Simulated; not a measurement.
**The complex Al_Sn-Sb_O in SnO2 (P4_2/mnm) at charge 0**

One charge state (0) of a complex in SnO2 (P4_2/mnm), run in a cell of 72 host atoms with 1 Sn and 1 O taken out and 1 Al and 1 Sb put in.

Calculated with an electronic-structure code; plane-wave PAW DFT, r2SCAN; relaxation and single points of a defect supercell.

## Step 1: Starting point

The cell holds 72 atoms: 23 Sn, 47 O, 1 Sb and 1 Al. Cell: a = 9.516 Å, b = 9.516 Å, c = 9.602 Å, α = 90.0°, β = 90.0°, γ = 90.0°. It derives from SnO2 (space group P4_2/mnm). Nearest the centre at fractional (0.424, 0.424, 0.667): Sb18 at 1.03 Å, Al68 at 1.03 Å, O45 at 2.31 Å, O28 at 2.31 Å, O51 at 2.31 Å, O34 at 2.31 Å, Sn7 at 2.83 Å, Sn13 at 2.83 Å.

The host's dielectric constants go in as inputs: (4.60, 4.60, 4.91) for the electrons alone, (13.48, 13.48, 10.42) with the ions, from a response run on this crystal (DFPT, PBEsol) at that run's own cell.

The cell's shortest repeat is 9.5 Å.

The total moment is held at 2 μB.

## Step 2: Relaxing the atoms, r2SCAN

Each atom starts 0.05 Å or so off its site in a random direction: a symmetric start keeps its symmetry, and would miss off-centre moves and Jahn–Teller distortions. Forces are taken at one point at (¼, ¼, ¼). The moment is locked at 2 μB to get this spin state; other moments, where tried, are runs of their own.

File q0_M2.relax/input.yaml:

```yaml
crystal:
  lattice:
    - [9.51550307, 0.0, 0.0]
    - [0.0, 9.51550307, 0.0]
    - [0.0, 0.0, 9.60204439]
  atoms:
    - { symbol: Sn, position: [0.25, 0.25, 0.16666667] }
    - { symbol: Sn, position: [0.0, 0.0, 0.0] }
    - { symbol: O, position: [0.09702862, 0.40297138, 0.16666667] }
    - { symbol: O, position: [0.40297138, 0.09702862, 0.16666667] }
    - { symbol: O, position: [0.15297138, 0.15297138, 0.0] }
    - { symbol: O, position: [0.34702862, 0.34702862, 0.0] }
    - { symbol: Sn, position: [0.25, 0.25, 0.5] }
    - { symbol: Sn, position: [0.0, 0.0, 0.33333333] }
    - { symbol: O, position: [0.09702862, 0.40297138, 0.5] }
    - { symbol: O, position: [0.40297138, 0.09702862, 0.5] }
    - { symbol: O, position: [0.15297138, 0.15297138, 0.33333333] }
    - { symbol: O, position: [0.34702862, 0.34702862, 0.33333333] }
    - { symbol: Sn, position: [0.25, 0.25, 0.83333333] }
    - { symbol: Sn, position: [0.0, 0.0, 0.66666667] }
    - { symbol: O, position: [0.09702862, 0.40297138, 0.83333333] }
    - { symbol: O, position: [0.40297138, 0.09702862, 0.83333333] }
    - { symbol: O, position: [0.15297138, 0.15297138, 0.66666667] }
    - { symbol: Sb, position: [0.34702862, 0.34702862, 0.66666667] }
    - { symbol: Sn, position: [0.25, 0.75, 0.16666667] }
    - { symbol: Sn, position: [0.0, 0.5, 0.0] }
    - { symbol: O, position: [0.09702862, 0.90297138, 0.16666667] }
    - { symbol: O, position: [0.40297138, 0.59702862, 0.16666667] }
    - { symbol: O, position: [0.15297138, 0.65297138, 0.0] }
    - { symbol: O, position: [0.34702862, 0.84702862, 0.0] }
    - { symbol: Sn, position: [0.25, 0.75, 0.5] }
    - { symbol: Sn, position: [0.0, 0.5, 0.33333333] }
    - { symbol: O, position: [0.09702862, 0.90297138, 0.5] }
    - { symbol: O, position: [0.40297138, 0.59702862, 0.5] }
    - { symbol: O, position: [0.15297138, 0.65297138, 0.33333333] }
    - { symbol: O, position: [0.34702862, 0.84702862, 0.33333333] }
    - { symbol: Sn, position: [0.25, 0.75, 0.83333333] }
    - { symbol: Sn, position: [0.0, 0.5, 0.66666667] }
    - { symbol: O, position: [0.09702862, 0.90297138, 0.83333333] }
    - { symbol: O, position: [0.40297138, 0.59702862, 0.83333333] }
    - { symbol: O, position: [0.15297138, 0.65297138, 0.66666667] }
    - { symbol: O, position: [0.34702862, 0.84702862, 0.66666667] }
    - { symbol: Sn, position: [0.75, 0.25, 0.16666667] }
    - { symbol: Sn, position: [0.5, 0.0, 0.0] }
    - { symbol: O, position: [0.59702862, 0.40297138, 0.16666667] }
    - { symbol: O, position: [0.90297138, 0.09702862, 0.16666667] }
    - { symbol: O, position: [0.65297138, 0.15297138, 0.0] }
    - { symbol: O, position: [0.84702862, 0.34702862, 0.0] }
    - { symbol: Sn, position: [0.75, 0.25, 0.5] }
    - { symbol: Sn, position: [0.5, 0.0, 0.33333333] }
    - { symbol: O, position: [0.59702862, 0.40297138, 0.5] }
    - { symbol: O, position: [0.90297138, 0.09702862, 0.5] }
    - { symbol: O, position: [0.65297138, 0.15297138, 0.33333333] }
    - { symbol: O, position: [0.84702862, 0.34702862, 0.33333333] }
    - { symbol: Sn, position: [0.75, 0.25, 0.83333333] }
    - { symbol: Sn, position: [0.5, 0.0, 0.66666667] }
    - { symbol: O, position: [0.59702862, 0.40297138, 0.83333333] }
    - { symbol: O, position: [0.90297138, 0.09702862, 0.83333333] }
    - { symbol: O, position: [0.65297138, 0.15297138, 0.66666667] }
    - { symbol: O, position: [0.84702862, 0.34702862, 0.66666667] }
    - { symbol: Sn, position: [0.75, 0.75, 0.16666667] }
    - { symbol: Sn, position: [0.5, 0.5, 0.0] }
    - { symbol: O, position: [0.59702862, 0.90297138, 0.16666667] }
    - { symbol: O, position: [0.90297138, 0.59702862, 0.16666667] }
    - { symbol: O, position: [0.65297138, 0.65297138, 0.0] }
    - { symbol: O, position: [0.84702862, 0.84702862, 0.0] }
    - { symbol: Sn, position: [0.75, 0.75, 0.5] }
    - { symbol: Sn, position: [0.5, 0.5, 0.33333333] }
    - { symbol: O, position: [0.59702862, 0.90297138, 0.5] }
    - { symbol: O, position: [0.90297138, 0.59702862, 0.5] }
    - { symbol: O, position: [0.65297138, 0.65297138, 0.33333333] }
    - { symbol: O, position: [0.84702862, 0.84702862, 0.33333333] }
    - { symbol: Sn, position: [0.75, 0.75, 0.83333333] }
    - { symbol: Al, position: [0.5, 0.5, 0.66666667] }
    - { symbol: O, position: [0.59702862, 0.90297138, 0.83333333] }
    - { symbol: O, position: [0.90297138, 0.59702862, 0.83333333] }
    - { symbol: O, position: [0.65297138, 0.65297138, 0.66666667] }
    - { symbol: O, position: [0.84702862, 0.84702862, 0.66666667] }
  host:
    repeats: [2, 2, 3]
    atoms:
      - { symbol: Sn, position: [0.5, 0.5, 0.5] }
      - { symbol: Sn, position: [0.0, 0.0, 0.0] }
      - { symbol: O, position: [0.19405723, 0.80594277, 0.5] }
      - { symbol: O, position: [0.80594277, 0.19405723, 0.5] }
      - { symbol: O, position: [0.30594277, 0.30594277, 0.0] }
      - { symbol: O, position: [0.69405723, 0.69405723, 0.0] }
basis:
  ecutwfc: 500
  xc_grid: 2
hamiltonian:
  xc: r2scan
  pseudopotentials: { kind: paw, paw: { folder: soft_1 } }
kpoints:
  mp_grid: { grid: [1, 1, 1], shift: [0.25, 0.25, 0.25] }
magnetization:
  spin_polarized: true
  initial_magnetization: 2
  spin_locking: { lock_magnetization: hard }
scf:
  occupations: { method: fixed }
  max_iter: 60
output:
  forces: true
  charged_corrections:
    epsilon: [4.6, 4.6, 4.91]
    static_epsilon: [13.48, 13.48, 10.42]
    defect_position: [0.423514, 0.423514, 0.666667]
relax:
  f_tol: 0.02
  max_steps: 80
  random_displacement: { amplitude: 0.05, seed: 3920 }
checkpoint:
  write: "../q0_M2.relax.run"
  compress: false
  write_wavefunctions: true
  write_every: 100000
```

Started as:

```console
> dft run input.yaml --threads 8 --pin off --max-ram 15073MiB --backend cpu --events-out ev --progress --plain --runs-dir out
```

Numbers of over 12 decimals in the logs are rounded to 6 here.

The program printed:

```text
[... repeated set-up lines and file paths are left out, and long positions are rounded to six places ...]
Warning: This run holds its total moment fixed (magnetization.spin_locking.lock_magnetization: hard) and mixes its density by anderson or broyden (scf.mixing.algorithm, typed or taken by auto). [...]
Engine: dft, aarch64-unknown-linux-gnu
Pseudopotentials: kind: paw
Pseudopotential: Sn, paw, valence charge 14, recommended cutoff 500 eV (meta_gga), soft_1/Sn.paw
Pseudopotential: O, paw, valence charge 6, recommended cutoff 500 eV (meta_gga), soft_1/O.paw
Pseudopotential: Sb, paw, valence charge 15, recommended cutoff 500 eV (meta_gga), soft_1/Sb.paw
Pseudopotential: Al, paw, valence charge 3, recommended cutoff 500 eV (meta_gga), soft_1/Al.paw
Functional definition: r2SCAN
  parameter k0 = 0.174
  parameter k1 = 0.065
  parameter a1 = 4.9479
  exchange = r2scan_x(k0 = k0, k1 = k1, a1 = a1)
  correlation = r2scan_c
Crystal: 72 atoms, lattice volume = 869.415 Å³
Basis set: ecut = 500 eV, 22119 PW (Γ), exchange–correlation on 144×144×144 points (8 copies of the dense FFT grid, shifted against one another)
Bands: 384, of which v1, the nominal top of the filled ones, is band 311 counted from 1 (310 counted from 0)
Symmetry: 1 space group operations
k-points: 1
Non-local potential: Sn, projectors of the file, l = 0: 2, l = 1: 2, l = 2: 2, l = 3: 1
Non-local potential: O, projectors of the file, l = 0: 2, l = 1: 2, l = 2: 1
Non-local potential: Sb, projectors of the file, l = 0: 2, l = 1: 2, l = 2: 2, l = 3: 1
Non-local potential: Al, projectors of the file, l = 0: 2, l = 1: 2, l = 2: 1
PAW form: soft (Blöchl's): semilocal exchange-correlation on the pseudo side does not see the compensation charge
PAW frozen core: Sn, regenerated for the run's functional (the file was generated under x = pbe(κ = 0.804, μ = 0.219515), c = pbe(β = 0.066725))
PAW frozen core: O, regenerated for the run's functional (the file was generated under x = pbe(κ = 0.804, μ = 0.219515), c = pbe(β = 0.066725))
PAW frozen core: Sb, regenerated for the run's functional (the file was generated under x = pbe(κ = 0.804, μ = 0.219515), c = pbe(β = 0.066725))
PAW frozen core: Al, regenerated for the run's functional (the file was generated under x = pbe(κ = 0.804, μ = 0.219515), c = pbe(β = 0.066725))
PAW one-centre angular grid: Sn, 590 points (default); XC on 160 Gauss nodes
PAW one-centre angular grid: O, 302 points (default); XC on 160 Gauss nodes
PAW one-centre angular grid: Sb, 590 points (default); XC on 160 Gauss nodes
PAW one-centre angular grid: Al, 302 points (default); XC on 160 Gauss nodes
Initial density: superposition of atomic densities (chi_scale 0.1, normalization cell, long waves kept (reshape's long-wave potential 0.52 eV rms))
Starting moments: Σ|m| = 2 μB on 72 of 72 sites
Initial wavefunctions: pseudopotential atomic-orbital guess
Functional: x = r2scan, c = r2scan; τ floored in thin density (d = 2e-4 eV/Å³)
SCF iter   1: F=—  HF=-172651.961576 eV  |F-HF|=—  |Δ(HF+E_count)|=         —  Δρ=4.09e-2 (↑4.09e-2 ↓4.08e-2)  dr2=6.59e1  dr2_τ=1.43e0  dr2_m=2.22e-1  M=2.000 μB ∫|m|=2.097 μB  β_m=1.20  ethr=3.10e-3  ⟨swp⟩=4.0  Hψ=2620  notcnv=0  defer=140
preconditioner: auto → Resta (q_TF=auto, 2.580 Å⁻¹)  ε∞=3.3  [insulator: Δε(μ)=0.105 eV  Ē_g=20.757 eV  n_scr=250 (ndim 8)  ℏωp=31.2 eV  f_vac=0.000  ε∞_Penn≈3.3]
spin=Collinear: Resta preconditioning applied to the charge; magnetization (m = ρ↑ − ρ↓) channel mixes plain (no charge-response kernel on spin).
SCF iter   2: F=—  HF=-172645.702246 eV  |F-HF|=—  |Δ(HF+E_count)|=    6.26e0  Δρ=2.72e-2 (↑2.70e-2 ↓2.72e-2)  dr2=2.46e1  dr2_τ=1.23e-1  dr2_m=8.83e-2  M=2.000 μB ∫|m|=2.320 μB  β_m=1.20  ethr=3.10e-3  ⟨swp⟩=2.5  Hψ=1454  notcnv=0  defer=142  κ⁻¹=1.0e0(r=1)
SCF iter   3: F=—  HF=-172645.134251 eV  |F-HF|=—  |Δ(HF+E_count)|=   5.68e-1  Δρ=1.48e-2 (↑1.38e-2 ↓1.48e-2)  dr2=3.93e0  dr2_τ=5.36e-2  dr2_m=9.65e-2  M=2.000 μB ∫|m|=2.335 μB  β_m=1.20  ethr=3.10e-3  ⟨swp⟩=2.5  Hψ=1356  notcnv=0  defer=139  κ⁻¹=1.1e-1(r=2)
SCF iter   4: F=—  HF=-172645.406216 eV  |F-HF|=—  |Δ(HF+E_count)|=   2.72e-1  Δρ=8.68e-3 (↑8.68e-3 ↓8.41e-3)  dr2=1.30e0  dr2_τ=2.40e-2  dr2_m=7.87e-3  M=2.000 μB ∫|m|=2.273 μB  β_m=1.20  ethr=6.31e-4  ⟨swp⟩=2.5  Hψ=1126  notcnv=0  defer=142  κ⁻¹=3.3e-2(r=3)
SCF iter   5: F=—  HF=-172645.581786 eV  |F-HF|=—  |Δ(HF+E_count)|=   1.76e-1  Δρ=4.02e-3 (↑3.88e-3 ↓4.02e-3)  dr2=2.90e-1  dr2_τ=5.80e-3  dr2_m=2.41e-3  M=2.000 μB ∫|m|=2.239 μB  β_m=1.20  ethr=2.09e-4  ⟨swp⟩=2.0  Hψ=924  notcnv=0  defer=142  κ⁻¹=5.5e-3(r=4)
SCF iter   6: F=—  HF=-172645.640152 eV  |F-HF|=—  |Δ(HF+E_count)|=   5.84e-2  Δρ=1.38e-3 (↑1.32e-3 ↓1.38e-3)  dr2=4.16e-2  dr2_τ=8.06e-4  dr2_m=7.22e-4  M=2.000 μB ∫|m|=2.219 μB  β_m=1.20  ethr=4.66e-5  ⟨swp⟩=2.5  Hψ=1403  notcnv=0  defer=142  κ⁻¹=1.5e-3(r=5)
SCF iter   7: F=—  HF=-172645.651658 eV  |F-HF|=—  |Δ(HF+E_count)|=   1.15e-2  Δρ=6.97e-4 (↑6.97e-4 ↓6.55e-4)  dr2=8.27e-3  dr2_τ=1.86e-4  dr2_m=2.97e-4  M=2.000 μB ∫|m|=2.214 μB  β_m=1.20  ethr=6.69e-6  ⟨swp⟩=2.5  Hψ=1326  notcnv=0  defer=142  κ⁻¹=2.4e-4(r=6)
SCF iter   8: F=—  HF=-172645.656634 eV  |F-HF|=—  |Δ(HF+E_count)|=   4.98e-3  Δρ=4.72e-4 (↑3.43e-4 ↓4.72e-4)  dr2=3.28e-3  dr2_τ=7.01e-5  dr2_m=2.27e-4  M=2.000 μB ∫|m|=2.217 μB  β_m=1.20  ethr=1.33e-6  ⟨swp⟩=2.5  Hψ=1471  notcnv=0  defer=142  κ⁻¹=4.1e-5(r=7)
SCF iter   9: F=—  HF=-172645.657381 eV  |F-HF|=—  |Δ(HF+E_count)|=   7.47e-4  Δρ=2.93e-4 (↑2.52e-4 ↓2.93e-4)  dr2=1.57e-3  dr2_τ=2.98e-5  dr2_m=3.18e-5  M=2.000 μB ∫|m|=2.217 μB  β_m=1.20  ethr=5.27e-7  ⟨swp⟩=3.0  Hψ=1402  notcnv=0  defer=142  κ⁻¹=1.6e-5(r=8)
SCF iter  10: F=—  HF=-172645.657818 eV  |F-HF|=—  |Δ(HF+E_count)|=   4.37e-4  Δρ=1.49e-4 (↑1.47e-4 ↓1.49e-4)  dr2=3.65e-4  dr2_τ=8.93e-6  dr2_m=1.02e-5  M=2.000 μB ∫|m|=2.217 μB  β_m=1.20  ethr=2.53e-7  ⟨swp⟩=2.5  Hψ=1401  notcnv=0  defer=142  κ⁻¹=5.6e-6(r=8)
SCF iter  11: F=—  HF=-172645.658017 eV  |F-HF|=—  |Δ(HF+E_count)|=   1.99e-4  Δρ=7.22e-5 (↑5.52e-5 ↓7.22e-5)  dr2=7.78e-5  dr2_τ=1.55e-6  dr2_m=6.79e-6  M=2.000 μB ∫|m|=2.218 μB  β_m=1.20  ethr=5.87e-8  ⟨swp⟩=3.0  Hψ=1256  notcnv=0  defer=142  κ⁻¹=1.9e-5(r=8)
SCF iter  12: F=—  HF=-172645.658051 eV  |F-HF|=—  |Δ(HF+E_count)|=   3.37e-5  Δρ=2.71e-5 (↑2.38e-5 ↓2.71e-5)  dr2=1.80e-5  dr2_τ=2.11e-7  dr2_m=3.89e-7  M=2.000 μB ∫|m|=2.217 μB  β_m=1.20  ethr=1.25e-8  ⟨swp⟩=3.0  Hψ=1400  notcnv=0  defer=142  κ⁻¹=1.8e-5(r=8)
[...]
relax step  17: F+E_penalty+E_count = -172660.69813598 eV  Δ(F+E_penalty+E_count) = -6.873e-3 eV  max|allowed force component| = 5.979e-2 eV/Å  Δτ_max = 0.0181 Å  (10 SCF iters, accepted)
relax step  18: F+E_penalty+E_count = -172660.69988320 eV  Δ(F+E_penalty+E_count) = -1.747e-3 eV  max|allowed force component| = 2.911e-2 eV/Å  Δτ_max = 0.0100 Å  (9 SCF iters, accepted)
SCF iter   1: F=—  HF=-172660.698999 eV  |F-HF|=—  |Δ(HF+E_count)|=         —  Δρ=1.09e-4 (↑1.03e-4 ↓1.09e-4)  dr2=2.27e-4  dr2_τ=4.46e-4  dr2_m=2.47e-6  M=2.000 μB ∫|m|=2.143 μB  β_m=1.20  ethr=3.34e-7  ⟨swp⟩=5.0  Hψ=1717  notcnv=0  defer=142
SCF iter   2: F=—  HF=-172660.699188 eV  |F-HF|=—  |Δ(HF+E_count)|=   1.90e-4  Δρ=6.87e-5 (↑6.87e-5 ↓6.84e-5)  dr2=8.40e-5  dr2_τ=9.94e-7  dr2_m=1.64e-7  M=2.000 μB ∫|m|=2.143 μB  β_m=1.20  ethr=3.65e-8  ⟨swp⟩=2.0  Hψ=1454  notcnv=0  defer=137  κ⁻¹=1.0e0(r=1)
SCF iter   3: F=—  HF=-172660.700247 eV  |F-HF|=—  |Δ(HF+E_count)|=   1.06e-3  Δρ=4.01e-5 (↑3.98e-5 ↓4.01e-5)  dr2=2.83e-5  dr2_τ=4.17e-7  dr2_m=1.42e-8  M=2.000 μB ∫|m|=2.143 μB  β_m=1.20  ethr=1.35e-8  ⟨swp⟩=2.0  Hψ=1254  notcnv=0  defer=136  κ⁻¹=3.3e-2(r=2)
SCF iter   4: F=—  HF=-172660.700252 eV  |F-HF|=—  |Δ(HF+E_count)|=   4.18e-6  Δρ=1.22e-5 (↑1.21e-5 ↓1.22e-5)  dr2=4.03e-6  dr2_τ=4.69e-8  dr2_m=9.46e-9  M=2.000 μB ∫|m|=2.143 μB  β_m=1.20  ethr=4.55e-9  ⟨swp⟩=2.0  Hψ=1254  notcnv=0  defer=136  κ⁻¹=1.8e-3(r=3)
SCF iter   5: F=—  HF=-172660.700253 eV  |F-HF|=—  |Δ(HF+E_count)|=   1.48e-6  Δρ=6.28e-6 (↑6.28e-6 ↓6.25e-6)  dr2=1.19e-6  dr2_τ=1.04e-8  dr2_m=2.46e-9  M=2.000 μB ∫|m|=2.143 μB  β_m=1.20  ethr=6.47e-10  ⟨swp⟩=2.0  Hψ=1254  notcnv=0  defer=136  κ⁻¹=5.6e-4(r=4)
SCF iter   6: F=—  HF=-172660.700253 eV  |F-HF|=—  |Δ(HF+E_count)|=   1.96e-7  Δρ=1.97e-6 (↑1.97e-6 ↓1.96e-6)  dr2=1.01e-7  dr2_τ=1.30e-9  dr2_m=2.72e-9  M=2.000 μB ∫|m|=2.143 μB  β_m=1.20  ethr=1.91e-10  ⟨swp⟩=2.0  Hψ=1254  notcnv=0  defer=136  κ⁻¹=1.5e-4(r=5)
SCF iter   7: F=-172660.700253 eV  HF=-172660.700253 eV  |F-HF|=1.57e-8  |Δ(HF+E_count)|=   1.47e-8  Δρ=1.03e-6 (↑1.02e-6 ↓1.03e-6)  dr2=2.50e-8  dr2_τ=3.91e-10  dr2_m=2.38e-10  M=2.000 μB ∫|m|=2.143 μB  ethr=1.61e-11  ⟨swp⟩=4.0  Hψ=2308  notcnv=0
SCF 19 converged in 7 iterations: F = -172660.700253 eV  dr2 = 2.50e-8
relax step  19: F+E_penalty+E_count = -172660.70025323 eV  Δ(F+E_penalty+E_count) = -3.700e-4 eV  max|allowed force component| = 8.903e-3 eV/Å  Δτ_max = 0.0030 Å  (7 SCF iters, accepted)
NSCF: frozen V_eff on 1 k-points
the band table was solved once a step of the walk had ended and its energy, with any forces and stress, was formed, with the checks that follow a solve (3338 applications of the Hamiltonian). They found nothing against the state; [...]
iter 1 solved again at ethr=4.02e-12 eV; its pass at ethr=3.10e-3 eV (dr2=2.50e-8 eV) is discarded
SCF iter   1: F=—  HF=-172660.700253 eV  |F-HF|=—  |Δ(HF+E_count)|=         —  Δρ=1.03e-6 (↑1.02e-6 ↓1.03e-6)  dr2=2.50e-8  dr2_τ=3.91e-10  dr2_m=2.38e-10  M=2.000 μB ∫|m|=2.143 μB  β_m=1.20  ethr=4.02e-12  ⟨swp⟩=1.5  Hψ=2440  notcnv=0
SCF iter   2: F=-172660.700253 eV  HF=-172660.700253 eV  |F-HF|=1.11e-8  |Δ(HF+E_count)|=   1.01e-8  Δρ=7.32e-7 (↑7.31e-7 ↓7.32e-7)  dr2=1.28e-8  dr2_τ=2.00e-10  dr2_m=1.75e-11  M=2.000 μB ∫|m|=2.143 μB  ethr=4.02e-12  ⟨swp⟩=3.0  Hψ=1686  notcnv=0
SCF 20 converged in 2 iterations: F = -172660.700253 eV  dr2 = 1.28e-8
NSCF: frozen V_eff on 1 k-points
the band table was solved once a step of the walk had ended and its energy, with any forces and stress, was formed, with the checks that follow a solve (2402 applications of the Hamiltonian). They found nothing against the state; [...]
SCF converged after 2 iterations
Stability not checked: this state was not tested for a lower state beside it, because the mixer in use, unlike msr1, does not test its closes by its own steps (another_mixer; see scf.mixing.algorithm and scf.lower_state_search)
Magnetization: 2.0000 μB (312.0000 up, 310.0000 down)
Absolute magnetization: 2.1536 μB (∫|ρ↑−ρ↓|, with the PAW one-centre terms)
Spin contamination: 0.0079 ħ² per cell (⟨S²⟩ above its minimum at these occupations)
Per-site moments (μB) at R_I (Å): [(0.00477258, 0.838690265317), (0.00226061, 0.844688), (0.00523913, 0.848571), [... 69 left out ...]
Free energy (F): -172660.700253 eV
Harris-Foulkes:  -172660.700253 eV  (|F-HF|=1.11e-8)
Internal energy: -172660.700253 eV  (E = F + TS)
E sigma→0 (E₀):  -172660.700253 eV
Fermi energy:    11.821168 (↑ 11.821168, ↓ 10.971908) eV
--- Per-component energies (eV) ---
  E_band       = -1887.926037
  E_kinetic    = 12132.873789
  E_local      = -38587.957218  (includes V_loc(G=0)·N_el)
  E_nonlocal   = 6181.546463
  E_hartree    = 17578.589406
  E_xc         = -6107.968068
  E_vxc        = -6869.741485  (∫ρ·V_xc dr)
  E_paw        = -113996.612585  (= ΣΔE_a)
  E_vpaw       = -10331.488496  (= ΣTr[D̂ρ^β])
  E_aug_tail   = 0.014833  (compensation charges beyond the density's cutoff)
  E_vtau       = 429.648087  (kinetic-family band-sum trace: ∫τ·v_τ [+ j·A + Jᵃ·Aᵃ] dr)
  E_ewald      = -49877.043977
  E_core_change = 15.857103  (= ΣΔE_core)
  E_smearing   = -0.000000  (= −TS)
  E_closure    = -0.000000  (closes the sum)
  Σ components = -172660.700253   (vs F -172660.700253, Δ=0.00e0)
--- Forces (eV/Å), atoms counted from 1 ---
  atom   1  Sn    -0.00235693    -0.00738934    -0.00500001
  atom   2  Sn     0.00202898    -0.00297850    -0.00014892
  [... 4 atoms left out ...]
  atom   7  Sn     0.00129002    -0.00067953    -0.00033109
  [... 4 atoms left out ...]
  atom  12  O     -0.00292574    -0.00456932     0.00890842
  atom  13  Sn     0.00236722    -0.00178097    -0.00538135
  [... 4 atoms left out ...]
  atom  18  Sb    -0.00121674     0.00256968     0.00320056
  [... 9 atoms left out ...]
  atom  28  O      0.00516695    -0.00049851    -0.00495308
  [... 5 atoms left out ...]
  atom  34  O      0.00551389    -0.00188715     0.00193064
  [... 10 atoms left out ...]
  atom  45  O     -0.00463009    -0.00054959     0.00145932
  [... 5 atoms left out ...]
  atom  51  O     -0.00338676     0.00082436    -0.00444049
  [... 16 atoms left out ...]
  atom  68  Al    -0.00604150    -0.00782464     0.00082390
  [... 2 atoms left out ...]
  atom  71  O     -0.00216930     0.00338680    -0.00143109
  [... 1 atom left out ...]
  max |Σ_I F_I| component: 2.89e-3 eV/Å
--- Band table (eV) ---
  k-point 0 ↑: bands = ["-18.5139", "-18.4721", "-18.3151", "-18.2932", [... 376 left out ...] "20.9249", "20.9960", "21.0453", "21.0778"]
  k-point 0 ↓: bands = ["-18.4243", "-18.3912", "-18.1972", "-18.1914", [... 376 left out ...] "20.9669", "21.0377", "21.0939", "21.1271"]
--- Relaxed structure (19 steps of the walk, 18 accepted, 0 SCFs on fresh bases) ---
  F+E_penalty+E_count = -172660.70025323 eV   max|allowed force component| = 8.903e-3 eV/Å
  atoms:
    - { symbol: Sn, position: [0.251840, 0.250720, 0.167063] }
    - { symbol: Sn, position: [-0.001537, -0.000948, 0.002696] }
    [... 4 atoms left out ...]
    - { symbol: Sn, position: [0.245418, 0.241990, 0.497644] }
    [... 4 atoms left out ...]
    - { symbol: O, position: [0.345590, 0.349116, 0.331094] }
    - { symbol: Sn, position: [0.244492, 0.244042, 0.836525] }
    [... 4 atoms left out ...]
    - { symbol: Sb, position: [0.456527, 0.373519, 0.665969] }
    [... 9 atoms left out ...]
    - { symbol: O, position: [0.406009, 0.618047, 0.489770] }
    [... 5 atoms left out ...]
    - { symbol: O, position: [0.406013, 0.618508, 0.844247] }
    [... 10 atoms left out ...]
    - { symbol: O, position: [0.600167, 0.393687, 0.489813] }
    [... 5 atoms left out ...]
    - { symbol: O, position: [0.596095, 0.389713, 0.842388] }
    [... 16 atoms left out ...]
    - { symbol: Al, position: [0.466486, 0.643422, 0.667016] }
    [... 2 atoms left out ...]
    - { symbol: O, position: [0.649026, 0.662501, 0.667122] }
    [... 1 atom left out ...]
```

Elapsed: 8.8 min, on 8 threads of Arm Neoverse V2, shared host; peak memory 5 GiB.

(Continued in part 2 of 2.)

[Logs are printed without paths, hosts, clocks, repeated set-up lines and the standing remarks that a program may print on its own settings, such as how far it seeks lower states.]

[Hosts, paths, dates, database ids (printed as entryN), source tags and the programs' standing remarks are cut or masked in the printed files.]

[A defect's name tells the site on which it was built; relaxed atoms can leave that site.]

[For some hosts the program warned that the k-mesh of the response run may be too coarse for force constants and the static dielectric constant; such warnings are not shown here.]
